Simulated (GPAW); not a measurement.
**Diamond (Fd-3m, 2 atoms a cell): one start, several treatments of the self-energy**

Aim: compare treatments of exchange, screening and correlation for the gap of Diamond (Fd-3m, 2 atoms a cell).

Method: LDA and many-body steps on it, plane waves, in GPAW 26.7.0.

**The experiments to reproduce.**

- Gap 5.5 eV: band gap, experimental literature value; bulk crystal (quoted in “Fermi level pinning by defects can explain the large reported carbon 1s binding energy variations in diamond”, 2019, arxiv:1902.02958).

- Gap 5.47 eV: experimental band gap used as input; bulk crystal (quoted in “Enhanced Electron Emission Performance and Air‐Surface Stability in ScO‐Terminated Diamond for Thermionic Energy Converters”, 2024, pmc:11600692).

### Step 1. The structure

It takes space group Fd-3m (No. 227, cubic). The conventional cell has a = 3.567 Å, b = 3.567 Å, c = 3.567 Å, α = 90.00°, β = 90.00°, γ = 90.00°. Nearest to C lie 4 C at 1.54 Å.

Structure file:

```xyz
2
Lattice="0.0000 1.7834 1.7834 1.7834 0.0000 1.7834 1.7834 1.7834 0.0000" Properties=species:S:1:pos:R:3 pbc="T T T"
C     0.0000    0.0000    0.0000
C     0.8917    0.8917    0.8917
```

The cell and positions come from the Crystallography Open Database and are kept as given unless a step says otherwise.

### Step 2. Empty states on the mesh, 8×8×8 mesh, 69 bands

This step: GPAW 26.7.0; DFT, LDA, plane waves, PAW.

The sums over transitions need many empty states on a uniform mesh; this step solves for them.

File run.py:

```python
import json
import numpy as np
from gpaw.mpi import world
from gpaw import GPAW

calc = GPAW('gs.gpw').fixed_density(kpts={'size': (8, 8, 8), 'gamma': True},
    parallel={'domain': 1, 'band': 1},
    txt='nscf.txt')
calc.diagonalize_full_hamiltonian(nbands=69)
calc.write('full.gpw', mode='all')
res = {}
kpts = calc.get_ibz_k_points()
res['kpts'] = kpts
res['eigenvalues'] = [calc.get_eigenvalues(kpt=k) for k in range(len(kpts))]
res['n_electrons'] = calc.get_number_of_electrons()

if world.rank == 0:
    with open('result.json', 'w') as f:
        json.dump(res, f, default=lambda x: x.tolist())
```

Command:

```
mpirun -n 8 gpaw python run.py
```

Numbers of over 12 decimals in the logs are rounded to 6 here.

The log of the run:

```text
Diagonalizing LCAO Hamiltonian
Converting LCAO to pw mode
convergence criteria:
- Maximum integral of absolute [eigenst]ate change: 4e-08 eV^2 / valence electron
maximum number of iterations: 100

SCF iterations
|iter     |     time |      energy | eigst |  dens |
|iter:   1|  |             | +1.50 |       |
|iter:   2|  |             | -0.33 |       |
|iter:   3|  |             | -2.55 |       |
|iter:   4|  |             | -4.24 |       |
|iter:   5|  |             | -5.95 |       |
|iter:   6|  |             | -7.55c|       |
SCF steps: 6
  __  _  _
 | _ |_)|_||  |
 |__||  | ||/\| - 26.7.0

Input parameters:
  mode=PW(ecut=600.0),
  convergence={'density': 1e-06, 'bands': -3},
  gpts=array([15, 15, 15]),
  kpts=MonkhorstPack(size=(8, 8, 8), gamma=True),
  maxiter=100,
  nbands=11,
  occupations=Occupations(name='fermi-dirac', width=0.001, fixmagmom=False),
  parallel={'domain': 1, 'band': 1},
  xc=XC(name='LDA')
Matrix size: 371x371
# Writing to full.gpw (mode='all')
  [... matrices ...]

timing:  # [seconds]
  Total: 0.260  # ━━━━━━━━━━━━━━━━━━━━━━━━━━━━━━━━━━━━━━━━━━━━━━━━━━━━━━━━━━━
```

It took 2.9 s on 8 MPI ranks of AMD EPYC 9R45, shared host; peak memory 1 GiB.

This step gave:

| Item | Value |
| --- | --- |
| gap | 4.102 eV |
| k of the valence top | 0, 0, 0 |
| k of the conduction bottom | 0.375, 0.375, 0 |
| least direct gap | 5.548 eV |
| k points computed | 29 |
| lowest point of the top converged band, above the valence top | 158.9773 eV |

On this mesh the gap is 4.102 eV.

### Step 3. G0W0, Godby-Needs plasmon pole

Now the one-shot GW correction: screening in the RPA, then the self-energy of the levels asked for.

This step: G0W0 with a vertex from the rALDA kernel on LDA, plane waves, PAW.

File run.py:

```python
import json
import numpy as np
from gpaw.mpi import world
from gpaw.response.g0w0 import G0W0

gw = G0W0('full.gpw',
    filename='gw',
    kpts=[0, 12],
    bands=(2, 6),
    ecut=175,
    nbands=59,
    integrate_gamma='WS',
    ppa=True,
    xc='rALDA',
    fxc_mode=None,
    fxc_modes=['GWP', 'GWS', 'GWG'],
    do_GW_too=True)
gw.calculate()
res = {mode: {k: v for k, v in r.items() if k != 'sigma_eskwn'}
       for mode, r in gw.all_results.items()}

if world.rank == 0:
    with open('result.json', 'w') as f:
        json.dump(res, f, default=lambda x: x.tolist())
```

Command:

```
mpirun -n 8 gpaw python run.py
```

The log of the run:

```text
Using integrator: PointIntegrator
FrequencyGridDescriptor(from 0.000+0.000j to 0.000+27.211j eV, 2 points)
Nonperiodic BCs:  [False False False]
Using integrator: PointIntegrator
FrequencyGridDescriptor(from 0.000+0.000j to 0.000+27.211j eV, 2 points)
Nonperiodic BCs:  [False False False]
  ___  _ _ _
 |   || | | |
 | | || | | |
 |__ ||_____|
 |___|

BZ k-points: Symmetries present (total): 24

  [... matrices ...]
512 k-points: 8 x 8 x 8 Monkhorst-Pack grid + [1/16,1/16,1/16]
29 k-points in the irreducible part of the Brillouin zone
       k-points in crystal coordinates                weights
   0:     0.00000000    0.00000000    0.00000000          1/512
   1:     0.12500000    0.12500000    0.00000000          6/512
   2:     0.12500000    0.12500000    0.12500000          8/512
   3:     0.25000000    0.12500000    0.12500000         12/512
   4:     0.25000000    0.25000000    0.00000000          6/512
   5:     0.25000000    0.25000000    0.12500000         24/512
   6:     0.25000000    0.25000000    0.25000000          8/512
   7:     0.37500000    0.25000000   -0.37500000         24/512
   8:     0.37500000    0.25000000    0.12500000         24/512
   9:     0.37500000    0.25000000    0.25000000         24/512
          ...
  28:     0.50000000    0.50000000    0.50000000          4/512

Distributing spins, k-points and bands (1 x 2 x 4) over 8 processes
Number of blocks: 1

Quasi particle states:
k-points (IBZ indices): [0, 12]
Band range: (2, 6)
  [... matrices ...]
Computational parameters:
Plane wave cut-off: 175 eV
Number of bands: 59
Coulomb cutoff: None
Broadening: 0.1 eV

fxc modes: GW, GWG, GWP, GWS
Kernel: rALDA
Using Godby-Needs plasmon-pole approximation:
  Fitting energy: i*E0, E0 = 1.000 Hartree
Summing all q:

Calculating screened Coulomb potential
No Coulomb truncation
FrequencyGridDescriptor(from 0.000+0.000j to 0.000+27.211j eV, 2 points)
Removing empty qpoint cache files...

Calculating chi0 body with:
    Ground state adapter containing:
    Number of spins: 1
    Number of kpoints: 512
    Number of irreducible kpoints: 29
    Number of completely occupied states: 4
    Number of partially occupied states: 4
    Occupied states memory: 0.205994 M / cpu

    Linear response parametrization:
    q_c: [0.0, 0.0, 0.0]
    Number of frequency points: 2
    Planewave cutoff: 175.0
    Number of bands: 59
    Number of planewaves: 59
    Broadening (eta): 1e-06
    comm.size: 8
    kncomm.size: 8
    blockcomm.size: 1

    Memory estimate of potentially large arrays:
        chi0_wGG: 0.106232 M / cpu
Integrating chi0 body.

Symmetries of q_c:
    Direct symmetries (Uq -> q): 24
    Indirect symmetries (TUq -> q): 24
In total 48 allowed symmetries.

  [... matrices ...]
29 groups of equivalent kpoints. 94.3359375% reduction.

Integral kind: response function
Integrating chi0 head and wings.

Symmetries of q_c:
    Direct symmetries (Uq -> q): 24
    Indirect symmetries (TUq -> q): 24
In total 48 allowed symmetries.

  [... matrices ...]
29 groups of equivalent kpoints. 94.3359375% reduction.

Integral kind: response function wings
Calculating rALDA kernel at 175.0 eV cutoff
q point 0 complete
q point 1 complete
q point 2 complete
q point 3 complete
q point 4 complete
q point 5 complete
[...]
q point 11 complete
q point 12 complete
q point 13 complete
[... the further q-points ...]

Results:
f:      Occupation numbers
eps:     KS-eigenvalues [eV]
vxc:     KS vxc [eV]
exx:     Exact exchange [eV]
sigma:   Self-energies [eV]
dsigma:  Self-energy derivatives
Z:       Renormalization factors
qp:      QP-energies [eV]

k-point 0 (0): (0.000, 0.000, 0.000)                GWP
band       f     eps     vxc     exx   sigma  dsigma       Z      qp
                                                                  GWP
   2   1.000  11.806 -18.019 -20.027   1.500  -0.217   0.822  11.389
   3   1.000  11.806 -18.019 -20.027   1.500  -0.217   0.822  11.389
   4   0.000  17.354 -16.713 -10.346  -4.912  -0.216   0.822  18.551
   5   0.000  17.354 -16.713 -10.346  -4.912  -0.216   0.822  18.551
                                                                  GWS
   2   1.000  11.806 -18.019 -20.027   1.922  -0.189   0.841  11.734
   3   1.000  11.806 -18.019 -20.027   1.922  -0.189   0.841  11.734
[...]
GWG
[...]
GW
[...]
k-point 1 (12): (0.375, 0.375, 0.000)                GWP
band       f     eps     vxc     exx   sigma  dsigma       Z      qp
                                                                  GWP
[...]
GWS
[...]
GWG
[...]
GW
[...]
3   1.000   6.070 -16.798 -21.028   3.261  -0.232   0.812   5.283
   4   0.000  15.908 -15.366  -9.666  -4.633  -0.189   0.841  16.806
   5   0.000  18.459 -14.392  -8.153  -5.159  -0.187   0.843  19.369
```

Elapsed: 37 s, on 8 MPI ranks; peak memory 2 GiB; 4.9 min of CPU time.

Numbers from this step:

```yaml
gap_with_the_vertex_in_the_polarisability: 5.281 eV
gap_with_the_vertex_in_the_self_energy: 5.506 eV
gap_with_the_vertex_in_both: 5.409 eV
g0w0_gap_on_the_points_computed: 5.377 eV
least_direct_g0w0_gap_on_the_computed_points: 7.281 eV
z_at_the_valence_top: 0.8298
z_at_the_conduction_bottom: 0.8411
starting_gap_on_the_mesh: 4.102 eV
k_of_the_valence_top: 0, 0, 0
k_of_the_conduction_bottom: 0.375, 0.375, 0
```

The gap on the mesh goes from 4.10 eV to 5.38 eV, a correction of +1.28 eV.

### Step 4. G0W0 with rALDA vertex

Edit run.py of step 3 so:

```diff
@@ -9,4 +9,4 @@
     bands=(2, 6),
-    ecut=175,
-    nbands=59,
+    ecut=105,
+    nbands=27,
     integrate_gamma='WS',
@@ -14,5 +14,3 @@
     xc='rALDA',
-    fxc_mode=None,
-    fxc_modes=['GWP', 'GWS', 'GWG'],
-    do_GW_too=True)
+    fxc_mode='GWG')
 gw.calculate()
```

Command:

```
mpirun -n 8 gpaw python run.py
```

The log of the run:

```text
Using integrator: PointIntegrator
FrequencyGridDescriptor(from 0.000+0.000j to 0.000+27.211j eV, 2 points)
Nonperiodic BCs:  [False False False]
Using integrator: PointIntegrator
FrequencyGridDescriptor(from 0.000+0.000j to 0.000+27.211j eV, 2 points)
Nonperiodic BCs:  [False False False]
  ___  _ _ _
 |   || | | |
 | | || | | |
 |__ ||_____|
 |___|

BZ k-points: Symmetries present (total): 24

  [... matrices ...]
512 k-points: 8 x 8 x 8 Monkhorst-Pack grid + [1/16,1/16,1/16]
29 k-points in the irreducible part of the Brillouin zone
       k-points in crystal coordinates                weights
   0:     0.00000000    0.00000000    0.00000000          1/512
   1:     0.12500000    0.12500000    0.00000000          6/512
   2:     0.12500000    0.12500000    0.12500000          8/512
[...]
9:     0.37500000    0.25000000    0.25000000         24/512
          ...
  28:     0.50000000    0.50000000    0.50000000          4/512

Distributing spins, k-points and bands (1 x 2 x 4) over 8 processes
Number of blocks: 1

Quasi particle states:
k-points (IBZ indices): [0, 12]
Band range: (2, 6)
  [... matrices ...]
Computational parameters:
Plane wave cut-off: 105 eV
Number of bands: 27
Coulomb cutoff: None
Broadening: 0.1 eV

fxc modes: GWG
Kernel: rALDA
Using Godby-Needs plasmon-pole approximation:
  Fitting energy: i*E0, E0 = 1.000 Hartree
Summing all q:

Calculating screened Coulomb potential
No Coulomb truncation
FrequencyGridDescriptor(from 0.000+0.000j to 0.000+27.211j eV, 2 points)
Removing empty qpoint cache files...

Calculating chi0 body with:
    Ground state adapter containing:
    Number of spins: 1
    Number of kpoints: 512
    Number of irreducible kpoints: 29
    Number of completely occupied states: 4
    Number of partially occupied states: 4
    Occupied states memory: 0.205994 M / cpu

    Linear response parametrization:
    q_c: [0.0, 0.0, 0.0]
    Number of frequency points: 2
    Planewave cutoff: 105.0
    Number of bands: 27
    Number of planewaves: 27
    Broadening (eta): 1e-06
    comm.size: 8
    kncomm.size: 8
    blockcomm.size: 1

    Memory estimate of potentially large arrays:
        chi0_wGG: 0.022247 M / cpu
Integrating chi0 body.

Symmetries of q_c:
    Direct symmetries (Uq -> q): 24
    Indirect symmetries (TUq -> q): 24
In total 48 allowed symmetries.

  [... matrices ...]
29 groups of equivalent kpoints. 94.3359375% reduction.

Integral kind: response function
Integrating chi0 head and wings.

Symmetries of q_c:
    Direct symmetries (Uq -> q): 24
    Indirect symmetries (TUq -> q): 24
In total 48 allowed symmetries.

  [... matrices ...]
29 groups of equivalent kpoints. 94.3359375% reduction.

Integral kind: response function wings
Calculating rALDA kernel at 105.0 eV cutoff
q point 0 complete
q point 1 complete
q point 2 complete
[...]
q point 12 complete
q point 13 complete
[... the further q-points ...]

Results:
f:      Occupation numbers
eps:     KS-eigenvalues [eV]
vxc:     KS vxc [eV]
exx:     Exact exchange [eV]
sigma:   Self-energies [eV]
dsigma:  Self-energy derivatives
Z:       Renormalization factors
qp:      QP-energies [eV]

k-point 0 (0): (0.000, 0.000, 0.000)                GWG
band       f     eps     vxc     exx   sigma  dsigma       Z      qp
                                                                  GWG
   2   1.000  11.806 -18.019 -20.027   2.240  -0.196   0.836  12.000
   3   1.000  11.806 -18.019 -20.027   2.240  -0.196   0.836  12.000
   4   0.000  17.354 -16.713 -10.346  -4.159  -0.192   0.839  19.206
[...]
k-point 1 (12): (0.375, 0.375, 0.000)                GWG
band       f     eps     vxc     exx   sigma  dsigma       Z      qp
                                                                  GWG
[...]
4   0.000  15.908 -15.366  -9.666  -4.080  -0.177   0.849  17.284
   5   0.000  18.459 -14.392  -8.153  -4.566  -0.175   0.851  19.883
```

It took 11 s on 8 MPI ranks; peak memory 1.5 GiB.

This step gave:

```
quasiparticle gap on the points computed              : 5.284 eV
least direct quasiparticle gap on the computed points : 7.205 eV
Z at the valence top                                  : 0.8363
Z at the conduction bottom                            : 0.8493
starting gap on the mesh                              : 4.102 eV
k of the valence top                                  : 0, 0, 0
k of the conduction bottom                            : 0.375, 0.375, 0
```

Against G0W0 in GPAW (8×8×8 mesh, 59 bands, screening to 175 eV, Godby-Needs plasmon pole), the gap moves by −0.094 eV.

### Step 5. Side by side

Times are wall times on 8 MPI ranks of AMD EPYC 9R45, shared host, good to a factor of about two.

```
                           run   mesh  bands  screening cutoff (eV)  DFT gap (eV)  gap on the mesh (eV)  direct (eV)  time
G0W0, Godby-Needs plasmon pole  8×8×8     59                    175         4.102                 5.377        7.281  37 s
        G0W0 with rALDA vertex  8×8×8     27                    105         4.102                 5.284        7.205  11 s
```

### Step 6. Results

* G0W0, Godby-Needs plasmon pole: 5.377 eV
* G0W0 with rALDA vertex: 5.284 eV
* known limits: not at the basis limit

**Reading.** G0W0 with rALDA vertex: −0.094 eV against G0W0, Godby-Needs plasmon pole, at other bands or cutoff, so not like for like. With the rALDA kernel as a vertex the gap is 5.28 eV (in the polarisability), 5.51 eV (in the self-energy) and 5.41 eV (in both), against 5.38 eV without. Against experiment, by G0W0, Godby-Needs plasmon pole: the gap of 5.38 eV lies −0.12 eV from the measured 5.5 eV (kind not stated, quoted 2019); the gap of 5.38 eV lies −0.09 eV from the measured 5.47 eV (kind not stated, quoted 2024). These are gaps on the mesh, at modest bands and cutoff. The calculation has static nuclei and no excitons; a measured gap holds zero-point and thermal motion, which mostly lowers it. Bands and cutoff are finite, so the gap is not at the basis limit. The miss can reach some tenths of an eV and take either sign; the mesh is an error of its own. These stock PAW sets were not made for GW. In the G0W0 runs levels were corrected at 2 k points alone, so a gap called «on the mesh» is the least over those, and an edge elsewhere would be missed.

[Paths, hosts, dates, memory and timing lines, banners, echoed tables and standing remarks are left out of the program output.]

[Logs are printed without paths, hosts, clocks, repeated set-up lines and the standing remarks that a program may print on its own settings, such as how far it seeks lower states.]

[Runs of the session that timed out or met a known fault of the program may be left out.]

[Hosts, paths, dates, database ids (printed as entryN), source tags and the programs' standing remarks are cut or masked in the printed files.]
